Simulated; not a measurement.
# Bands by layer and vacuum level of the (100) face of hcp Mg (8-atom slab)

How far below the vacuum do the levels of the (100) face of hcp Mg (8-atom slab) lie, and where along the normal do they sit?

Main program and level: unnamed code; DFT, PBEsol, plane-wave PAW, default files, scalar-relativistic.

Report form: the programs' logs are mostly left out.

### Step 1. The starting structure

It takes space group P6_3/mmc (No. 194, hexagonal). The conventional cell has a = 3.209 Å, b = 3.209 Å, c = 5.210 Å, α = 90.00°, β = 90.00°, γ = 120.00°. Nearest to Mg lie 12 Mg at 3.20 to 3.21 Å.

As a file:

```cif
data_structure
_symmetry_space_group_name_H-M 'P6_3/mmc'
_symmetry_Int_Tables_number 194
_cell_length_a 3.2093
_cell_length_b 3.2093
_cell_length_c 5.2103
_cell_angle_alpha 90.000
_cell_angle_beta 90.000
_cell_angle_gamma 120.000
_cell_volume 46.47
loop_
_atom_site_label
_atom_site_type_symbol
_atom_site_symmetry_multiplicity
_atom_site_Wyckoff_symbol
_atom_site_fract_x
_atom_site_fract_y
_atom_site_fract_z
_atom_site_occupancy
Mg1 Mg 2 c 0.66667 0.33333 0.75000 1
```

### Step 2. The crystal that the slab is cut from

The crystal itself, as given and without relaxation, is the reference for what the surface changes.

input.yaml reads:

```yaml
crystal:
  lattice:
    - [3.2093, 0.0, 0.0]
    - [-1.60465, 2.7793353284, 0.0]
    - [0.0, 0.0, 5.2103]
  atoms:
    - { symbol: Mg, position: [0.6666666667, 0.3333333333, 0.75] }
    - { symbol: Mg, position: [0.3333333333, 0.6666666667, 0.25] }
kpoints:
  mp_grid: { grid: [18, 18, 8] }
scf:
  occupations: { method: fermi_dirac, width: 0.05 }
  n_extra_bands: 12
hamiltonian:
  xc: pbesol
  pseudopotentials: { kind: paw }
output:
  forces: true
  stress: true
  efg: { contact_densities: true }
  dos:
    projected: true
    de: 0.05
    e_range: [-30, 12]
    nscf_kmesh: { grid: [18, 18, 12] }
```

On the command line:

```
$ dft run input.yaml --threads 4 --pin off --max-ram 8192MiB --backend cpu --events-out ev --progress --plain --runs-dir out
```

It took 3.4 s on 4 threads of AMD EPYC 7B13 (Zen 3), shared host; peak memory 0.49 GiB; 12 s of CPU time.

Numbers from this step:

| Property | Result |
| --- | --- |
| free energy | -3824.1007 eV |
| energy at zero smearing | -3824.0970 eV |
| smearing term TS | 0.007494 eV |
| Fermi energy | 5.511 eV |
| symmetry operations | 24 |
| pressure | -1.122 GPa |
| zero of energy | Fermi level |
| share of occupied states in no projected shell | 0.2748 of the occupied states in the window |
| DOS at the Fermi level | 0.7794 states/eV/cell |

This run's widths, added to any smearing of the DOS itself: Gaussian 0.15 eV, Lorentzian 0.2 eV plus 0.08 an eV of depth. The intensity by binding energy, zero at the Fermi level; values in % of the maximum within 13 eV:

```csv
binding energy (eV),21.2 eV,150 eV,1253.6 eV,1486.7 eV,9251.7 eV
-1.0,3.24,3.69,3.17,3.16,3.09
-0.5,5.84,7.00,5.67,5.62,5.45
0.0,32.2,42.9,30.6,30.2,28.7
0.5,56.8,75.8,54.0,53.3,50.5
1.0,75.3,93.0,72.7,72.0,69.4
1.5,87.5,97.5,86.0,85.6,84.1
2.0,95.2,98.5,94.6,94.4,93.8
2.5,99.9,99.0,100.0,100.0,100.0
3.0,98.0,94.6,98.4,98.5,98.9
3.5,94.1,89.3,94.7,94.8,95.4
4.0,87.9,82.6,88.6,88.7,89.4
4.5,79.8,74.6,80.5,80.7,81.3
5.0,70.2,65.3,70.8,71.0,71.6
5.5,58.8,54.6,59.4,59.5,60.0
6.0,45.4,42.1,45.8,45.9,46.3
6.5,28.8,26.7,29.1,29.2,29.4
7.0,12.6,11.7,12.7,12.8,12.9
7.5,6.00,5.62,6.05,6.06,6.11
8.0,3.69,3.47,3.72,3.72,3.75
```

Maxima picked by a test of local sharpness, so broad peaks and shoulders can be missing; peaks within 0.45 eV of a curve's cut are left out. Valence peaks, by row:

```csv
photon energy (eV),binding energy (eV),height (% of the maximum within 13 eV),main shell,its share (%)
21.2,2.45,100,Mg 3s,97.62
150,2.3,100,Mg 3s,89.26
150,1.3,97.68,Mg 3s,73.3
1254,2.5,100,Mg 3s,98.68
1487,2.5,100,Mg 3s,98.92
9252,2.5,100,Mg 3s,99.87
```

Recipe: projected DOS times atomic cross section and asymmetry factor (linear light, 10° from the polarisation), occupied states only, Fermi edge at 300 K, a Lorentzian width of 0.2 eV growing by 0.08 eV per eV of binding energy, and a resolution of 0.15 eV. Curves are cut 10 eV under the photon energy, above any shell that the free atom's threshold puts out of reach, or at the lower edge of the window: 8.3 eV at 21.2 eV, 8.3 eV at 150 eV, 8.3 eV at 1253.6 eV, 8.3 eV at 1486.7 eV and 8.3 eV at 9251.7 eV. Matrix elements of the solid and inelastic losses aren't modelled, nor non-dipole terms, which matter above 3 keV.

Share of each shell in the spectrum's area (%), by photon energy:

```csv
shell,21.2 eV,150 eV,1253.6 eV,1486.7 eV,9251.7 eV
Mg 3s,96.6,87.0,98.0,98.4,99.8
Mg 3p*,3.4,13.0,2.0,1.6,0.2
```

At the Fermi level the DOS is 0.78 states/eV a cell.

### Step 3. Relaxing the atoms

System of this step: Mg. The cell holds 8 atoms: 8 Mg. Cell: a = 3.209 Å, b = 5.210 Å, c = 24.191 Å, α = 90.0°, β = 90.0°, γ = 90.0°. It derives from Mg. How the cell was made: stoichiometric; both faces alike. Regions: L1, 1 atom (1 Mg); L2, 1 atom (1 Mg); L3, 1 atom (1 Mg); mid, 2 atoms (2 Mg); rest, 3 atoms (3 Mg). Vacuum lies along c.

The cut or typed positions aren't at rest, and spectra shift with geometry, so the relaxation comes first. 2 atoms are held to stand for the bulk.

input.yaml reads:

```yaml
crystal:
  lattice:
    - [3.2093, 0.0, 0.0]
    - [0.0, 5.2103, 0.0]
    - [0.0, 0.0, 24.1908962041]
  atoms:
    - { symbol: Mg, position: [0.75, 0.75, 0.710634945] }
    - { symbol: Mg, position: [0.75, 0.25, 0.63404042] }
    - { symbol: Mg, position: [0.25, 0.75, 0.595743157] }
    - { symbol: Mg, position: [0.25, 0.25, 0.519148631] }
    - { symbol: Mg, position: [0.75, 0.75, 0.480851369] }
    - { symbol: Mg, position: [0.75, 0.25, 0.404256843] }
    - { symbol: Mg, position: [0.25, 0.75, 0.36595958] }
    - { symbol: Mg, position: [0.25, 0.25, 0.289365055] }
kpoints:
  mp_grid: { grid: [10, 6, 1] }
scf:
  occupations: { method: fermi_dirac, width: 0.05 }
  n_extra_bands: 8
hamiltonian:
  xc: pbesol
  pseudopotentials: { kind: paw }
output:
  forces: true
  write_potential: true
  volumetric_format: []
relax:
  f_tol: 0.03
  max_steps: 45
  constraints: [{ sites: [3, 4] }]
```

Elapsed: 12 s, on 4 threads; peak memory 0.94 GiB.

The steps of the relaxation:

```csv
step,energy less that of the first step (eV),largest force component (eV/Å)
1,0.0000,0.0930
2,-0.0047,0.0524
3,-0.0068,0.0041
```

The run keeps the 8 symmetry operations that it works with, so distortions that break them were not tested.

The atoms that moved most (Å):

```csv
atom,dx,dy,dz,length
Mg1,0.000,0.000,-0.073,0.073
Mg8,0.000,0.000,0.073,0.073
Mg7,0.000,0.000,-0.011,0.011
Mg2,0.000,0.000,0.011,0.011
Mg3,0.000,0.000,-0.008,0.008
Mg6,0.000,0.000,0.008,0.008
```

Numbers from this step:

```yaml
free_energy: -15294.4176 eV
energy_at_zero_smearing: -15294.4009 eV
smearing_term_ts: 0.03346 eV
fermi_energy: 0.6261 eV
symmetry_operations: 8
work_function_upper_face: 3.703 eV
work_function_lower_face: 3.703 eV
```

The relaxation ends 0.8 meV an atom lower, with a largest force component of 0.0041 eV/Å on the free atoms.

### Step 4. Layer-resolved bands, DOS and potential

This is the main run. States are solved along the surface zone's path and weighed by where they lie along the normal, since photoemission sees the top layers.

input.yaml reads:

```yaml
crystal:
  lattice:
    - [3.2093, 0.0, 0.0]
    - [0.0, 5.2103, 0.0]
    - [0.0, 0.0, 24.1908962041]
  atoms:
    - { symbol: Mg, position: [0.75, 0.75, 0.7076110909] }
    - { symbol: Mg, position: [0.75, 0.25, 0.6344860743] }
    - { symbol: Mg, position: [0.25, 0.75, 0.5954135746] }
    - { symbol: Mg, position: [0.25, 0.25, 0.519148631] }
    - { symbol: Mg, position: [0.75, 0.75, 0.480851369] }
    - { symbol: Mg, position: [0.75, 0.25, 0.4045864254] }
    - { symbol: Mg, position: [0.25, 0.75, 0.3655139257] }
    - { symbol: Mg, position: [0.25, 0.25, 0.2923889091] }
kpoints:
  mp_grid: { grid: [12, 8, 1] }
scf:
  occupations: { method: fermi_dirac, width: 0.05 }
  n_extra_bands: 13
hamiltonian:
  xc: pbesol
  pseudopotentials: { kind: paw }
output:
  forces: true
  write_potential: true
  volumetric_format: []
  efg: { contact_densities: true }
  dos:
    projected: true
    de: 0.05
    e_range: [-30, 12]
    method: { smearing: { sigma: 0.15, scheme: gaussian } }
  eigenstates:
    kpoints:
      - [0.5, 0.0, 0.0]
      - [0.46428571, 0.0, 0.0]
      - [0.42857143, 0.0, 0.0]
      - [0.39285714, 0.0, 0.0]
      - [0.35714286, 0.0, 0.0]
      - [0.32142857, 0.0, 0.0]
      # [... 40 more points ...]
      - [0.5, 0.1, 0.0]
      - [0.5, 0.05, 0.0]
    e_range: [-8.0, 4.0]
    unfold:
      supercell_matrix: [[1, 0, 0], [0, 1, 0], [0, 0, 1]]
      layers:
        axis: 3
        edges: [0.127038, 0.38505, 0.407338, 0.592662, 0.614949, 0.872962]
```

Wall time 22 s (4 threads); peak memory 1.2 GiB; 87 s of CPU time.

Numbers from this step:

| Item | Value |
| --- | --- |
| free energy | -15294.3787 eV |
| energy at zero smearing | -15294.3601 eV |
| smearing term TS | 0.03721 eV |
| Fermi energy | 0.6269 eV |
| share of occupied states in no projected shell | 0.2475 of the occupied states in the window |
| DOS at the Fermi level | 4.422 states/eV/cell |
| work function, upper face | 3.675 eV |
| work function, lower face | 3.675 eV |

A(k,E), total over k along the path and E. Zero: Fermi level.

Ten even steps from '0' (0.02 eV⁻¹) to '9' (5.97 eV⁻¹), each cell a mean:
```
974534444533333431156146653479
664344222132210000153243344436
544443222335321113444535436576
566533444433334442015644542445
244453222231000000014462234541
325754333232000000243635556743
224644454543322134313555555222
132344444331223321132164563110
323024344312121001420256554444
222101344333323343102338741111
230110011231122110023145534432
311012000022110001331431144333
311100222224322234213410001444
111110000001223321143200000000
012012000001331113433000000000
001210222222123443420000000000
000121000000123344200000000000
000121211112212210000000000000
000012112211210000000000000000
000000122221000000000000000000
000000000000000000000000000000
000000000000000000000000000000
```
Columns: k along the path (Å⁻¹) from 0 to 3.16 (not evenly spaced); rows upwards: E (eV) from -7.7 to 3.18.

A(k,E), top over k along the path and E. Zero: Fermi level.

Ten even steps from '0' (0.00 eV⁻¹) to '9' (1.43 eV⁻¹), each cell a mean:
```
975644455654445652158259974699
764466323143211000154364466647
456665333446421124545657658675
568744665643345653115755653446
244554323231011100024472245431
335666444332100001353746657754
234434666645533246413567764222
232333444341235531143176774111
422023223323221112531347545665
322101343344424555202335642112
330110011231233210034243335533
312012100012210001442420122234
221201222223423345314200001222
011120001111133421253100000000
012112100001332124521000000000
001211232233224553210000000000
000121001100122222100000000000
000012211112211100000000000000
000001112211110000000000000000
000000011111000000000000000000
000000000000000000000000000000
000000000000000000000000000000
```
Columns: k along the path (Å⁻¹) from 0 to 3.16 (not evenly spaced); rows upwards: E (eV) from -7.7 to 3.18.

A(k,E), middle over k along the path and E. Zero: Fermi level.

Values in eV⁻¹, 12 rows by 16 columns, each cell a mean:
```
1.97 0.94 0.81 0.68 0.51 0.48 0.57 0.36 0.30 0.20 1.08 0.63 0.75 0.84 0.70 1.69
1.36 0.86 0.73 0.62 0.56 0.58 0.81 0.40 0.43 0.51 0.92 0.90 0.98 0.89 0.90 1.52
0.83 1.10 1.01 0.53 0.51 0.68 0.29 0.20 0.16 0.10 0.50 1.14 0.80 0.93 1.29 0.78
0.54 1.33 1.27 0.79 0.76 0.84 0.50 0.31 0.36 0.43 0.40 1.12 1.08 1.09 1.14 0.64
0.54 0.64 0.80 1.32 1.16 0.50 0.33 0.36 0.22 0.41 0.49 0.75 1.31 1.43 0.73 0.61
0.65 0.39 0.24 0.37 0.69 0.63 0.35 0.49 0.58 0.34 0.43 0.59 1.94 1.12 0.55 0.41
0.80 0.28 0.25 0.34 0.26 0.62 0.66 0.38 0.32 0.61 0.52 0.99 0.40 0.85 1.26 1.29
0.54 0.26 0.28 0.13 0.21 0.24 0.63 0.55 0.52 0.43 0.93 0.64 0.06 0.07 0.15 0.30
0.11 0.54 0.23 0.30 0.31 0.32 0.42 0.81 0.75 1.17 0.75 0.06 0.03 0.03 0.04 0.04
0.02 0.23 0.57 0.30 0.23 0.25 0.36 0.80 1.02 0.40 0.06 0.02 0.02 0.02 0.02 0.02
0.01 0.03 0.21 0.60 0.63 0.63 0.55 0.16 0.06 0.04 0.02 0.01 0.01 0.01 0.01 0.01
0.01 0.01 0.02 0.06 0.11 0.09 0.05 0.03 0.02 0.02 0.01 0.01 0.01 0.01 0.01 0.01
```
Columns: k along the path (Å⁻¹) from 0 to 3.16 (not evenly spaced); rows upwards: E (eV) from -7.7 to 3.18.

Peaks of A(k,E) at the labelled points: for each region the eleven nearest the zero at most, each over 6 % of that point's highest, and the highest may be left out; weight and spread sum the levels within three half widths or 0.3 eV, so near peaks share levels. Peaks of the spectral function, the first 40 of 98 rows:

```csv
point,weight on,E (eV),A (1/eV),weight near the peak,rms spread of levels (eV)
X,total,-3.02,4.451,2,0
X,total,-2.3,4.519,2,0
X,total,-1.12,4.425,2,0
X,total,0.3,4.463,2,0
X,total,1.54,5.095,4,0.193
X,total,1.92,5.271,4,0.193
X,total,2.58,5.862,6,0.182
X,total,2.94,8.584,6,0.182
X,top,-3.02,0.544,0.226,0
X,top,-2.3,1.284,0.581,0
X,top,-1.12,1.428,0.651,0
X,top,0.3,1.317,0.594,0
X,top,1.54,1.409,0.834,0.175
X,top,1.9,0.8,0.834,0.175
X,top,2.58,1.599,1.495,0.199
X,top,2.98,2.009,1.495,0.199
X,middle,-3.04,2.846,1.318,0
X,middle,-2.3,1.226,0.508,0
X,middle,-1.12,1.432,0.643,0
X,middle,0.3,1.575,0.703,0
X,middle,1.56,1.699,1.863,0.179
X,middle,1.92,3.047,1.863,0.179
X,middle,2.92,3.999,2.382,0.149
Γ,total,-1.68,2.84,2,0.142
Γ,total,-1.44,2.999,2,0.142
Γ,total,-0.94,3.261,2,0.118
Γ,total,-0.74,3.281,2,0.118
Γ,total,-0.16,3.994,2,0.068
Γ,total,0.44,2.645,1,0
Γ,total,1.26,3.269,2,0.1
Γ,total,1.38,3.279,2,0.1
Γ,total,2.02,2.556,1,0
Γ,total,2.7,2.738,2,0.194
Γ,total,3.1,3.04,4,0.326
Γ,top,-3.18,0.65,0.292,0
Γ,top,-1.7,0.82,0.449,0.123
Γ,top,-0.72,0.824,0.381,0.101
Γ,top,-0.18,1.285,0.651,0.067
Γ,top,0.44,0.829,0.316,0
Γ,top,1.26,1.122,0.697,0.1
```

* holds the states left over by the projection beside any projected weight of its own. The DOS by E, zero at the Fermi level; read off at these points; values in states/eV/cell:

```csv
E (eV),total,Mg 3s,Mg 3p*
-8.47,0,0,0
-8.18,0,0,0
-7.88,0,0,0
-7.47,0,0,0
-7.17,0,0,0
-6.88,0.00665,0.00663,1.3e-5
-6.58,0.468,0.467,0.00102
-6.17,0.853,0.850,0.00271
-5.88,0.998,0.992,0.00590
-5.58,1.31,1.30,0.0106
-5.28,1.21,1.20,0.0131
-4.88,1.71,1.68,0.0275
-4.58,1.65,1.61,0.0417
-4.28,2.63,2.54,0.0871
-3.98,1.96,1.87,0.0870
-3.58,2.42,2.27,0.154
-3.27,2.13,1.94,0.186
-2.98,3.04,2.70,0.346
-2.67,3.24,2.78,0.460
-2.27,2.33,1.85,0.488
-1.98,3.50,2.68,0.821
-1.68,3.28,2.38,0.893
-1.38,3.35,2.28,1.07
-1.07,4.43,2.54,1.89
-0.97,4.33,2.45,1.88
-0.68,2.30,1.05,1.25
-0.38,4.48,1.90,2.59
-0.07,4.40,1.41,2.99
0.03,4.41,1.29,3.13
0.33,5.55,1.70,3.85
0.62,3.59,1.000,2.59
0.82,4.48,0.947,3.53
0.93,3.44,0.696,2.74
1.23,3.03,0.704,2.32
1.52,5.83,1.11,4.72
1.62,5.15,0.894,4.26
1.93,5.94,0.696,5.25
2.23,5.11,0.758,4.35
2.52,4.19,0.468,3.72
2.92,4.89,0.451,4.44
3.23,6.52,0.425,6.10
3.52,7.40,0.440,6.96
```

This run's widths, added to any smearing of the DOS itself: Gaussian 0.15 eV, Lorentzian 0.1 eV. Intensity against binding energy, zero at the Fermi level; values in % of the maximum within 13 eV:

```csv
binding energy (eV),21.2 eV,100 eV,1486.7 eV,5414.7 eV
-1.0,1.04,1.15,0.949,0.921
-0.5,2.25,2.60,1.99,1.91
0.0,34.6,44.0,28.3,26.5
0.5,67.6,79.1,59.1,56.6
1.0,90.1,96.3,84.0,82.1
1.5,83.8,85.1,80.7,79.8
2.0,86.2,84.0,84.8,84.3
2.5,74.3,71.7,73.7,73.5
3.0,91.4,85.9,91.8,91.9
3.5,72.6,65.0,74.3,74.7
4.0,68.7,61.3,70.5,71.0
4.5,62.0,54.7,63.9,64.4
5.0,53.3,45.8,55.5,56.0
5.5,46.4,39.8,48.4,48.9
6.0,26.1,21.8,27.5,27.8
6.5,17.7,14.5,18.7,18.9
7.0,1.53,1.31,1.60,1.61
7.5,0.668,0.588,0.687,0.692
8.0,0.439,0.393,0.449,0.452
```

Maxima picked by a test of local sharpness, so broad peaks and shoulders can be missing; peaks within 0.45 eV of a curve's cut are left out. Valence peaks, by row:

```csv
photon energy (eV),binding energy (eV),height (% of the maximum within 13 eV),main shell,its share (%)
21.2,6.15,25.31,Mg 3s,99.84
21.2,5.45,47.12,Mg 3s,99.74
21.2,4.95,54.95,Mg 3s,99.6
21.2,4.2,82.21,Mg 3s,99.19
21.2,3.55,73.07,Mg 3s,98.48
21.2,2.8,100,Mg 3s,96.96
21.2,1.95,88.45,Mg 3s,94.01
21.2,1.65,85.53,Mg 3s,92.76
21.2,1.15,94.92,Mg 3s,88.7
21.2,0.4,73.6,Mg 3s,78.51
100,5.45,40.4,Mg 3s,99.33
100,4.95,47.2,Mg 3s,98.97
100,4.2,72.92,Mg 3s,97.96
100,3.5,65.42,Mg 3s,96.05
100,2.8,94.98,Mg 3s,92.89
100,1.95,86.36,Mg 3s,86.36
100,1.65,85.67,Mg 3s,83.92
100,1.1,100,Mg 3s,74.73
100,0.35,88.06,Mg 3s,58.33
1487,6.15,26.71,Mg 3s,99.96
1487,5.45,49.07,Mg 3s,99.93
1487,4.95,57.17,Mg 3s,99.89
1487,4.2,84.6,Mg 3s,99.77
1487,3.55,74.87,Mg 3s,99.57
1487,2.8,100,Mg 3s,99.13
1487,1.95,86.94,Mg 3s,98.24
1487,1.65,83,Mg 3s,97.85
1487,1.2,89.6,Mg 3s,96.79
1487,0.4,63.83,Mg 3s,92.86
5415,6.15,27.08,Mg 3s,99.99
5415,5.45,49.6,Mg 3s,99.98
5415,4.95,57.77,Mg 3s,99.97
5415,4.2,85.26,Mg 3s,99.94
5415,3.55,75.36,Mg 3s,99.89
5415,2.8,100,Mg 3s,99.77
5415,1.95,86.47,Mg 3s,99.53
5415,1.7,82.3,Mg 3s,99.44
5415,1.2,88.09,Mg 3s,99.13
5415,0.4,60.92,Mg 3s,98
```

From the Fermi level. Table of planar mean, electrostatic potential by z:

z (Å), planar mean, electrostatic potential (eV) and a bar from the least value:
```
      0.0       3.68 ##############################
      0.5       3.68 ##############################
      1.0       3.68 ##############################
      1.5       3.68 ##############################
      2.0       3.67 ##############################
      2.5       3.67 ##############################
      3.0       3.67 ##############################
      3.5       3.67 ##############################
      4.0       3.65 ##############################
      4.5       3.59 ##############################
      5.0       3.44 #############################
      5.5       3.02 ############################
      6.0       1.95 #########################
      6.5      -0.69 #################
      7.0      -4.80 #####
      7.5      -2.56 ############
      8.0      -0.63 #################
      8.5      -3.85 ########
      9.0      -6.58 
      9.5      -6.38 #
     10.0      -5.03 #####
     10.5      -0.68 #################
     11.0      -1.12 ################
     11.5      -5.75 ##
     12.0      -6.41 #
     12.5      -6.58 
     13.0      -2.70 ###########
     13.5      -0.27 ##################
     14.0      -3.08 ##########
     14.5      -6.58 
     15.0      -6.29 #
     15.5      -5.60 ###
     16.0      -1.21 ################
     16.5      -1.23 ################
     17.0      -4.73 #####
     17.5      -2.51 ############
     18.0       1.24 #######################
     18.5       2.72 ###########################
     19.0       3.32 #############################
     19.5       3.55 ##############################
     20.0       3.63 ##############################
     20.5       3.66 ##############################
     21.0       3.67 ##############################
     21.5       3.67 ##############################
     22.0       3.67 ##############################
     22.5       3.68 ##############################
     23.0       3.68 ##############################
     23.5       3.68 ##############################
     24.0       3.68 ##############################
```

(Continued in part 2 of 2.)

[Logs are printed without paths, hosts, clocks, repeated set-up lines and the standing remarks that a program may print on its own settings, such as how far it seeks lower states.]

[Hosts, paths, dates, database ids (printed as entryN), source tags and the programs' standing remarks are cut or masked in the printed files.]

[Maps of the electrostatic potential energy from the program leave out the sawtooth potential of an applied field or a dipole correction, so their vacuum need not be flat; work functions include it.]
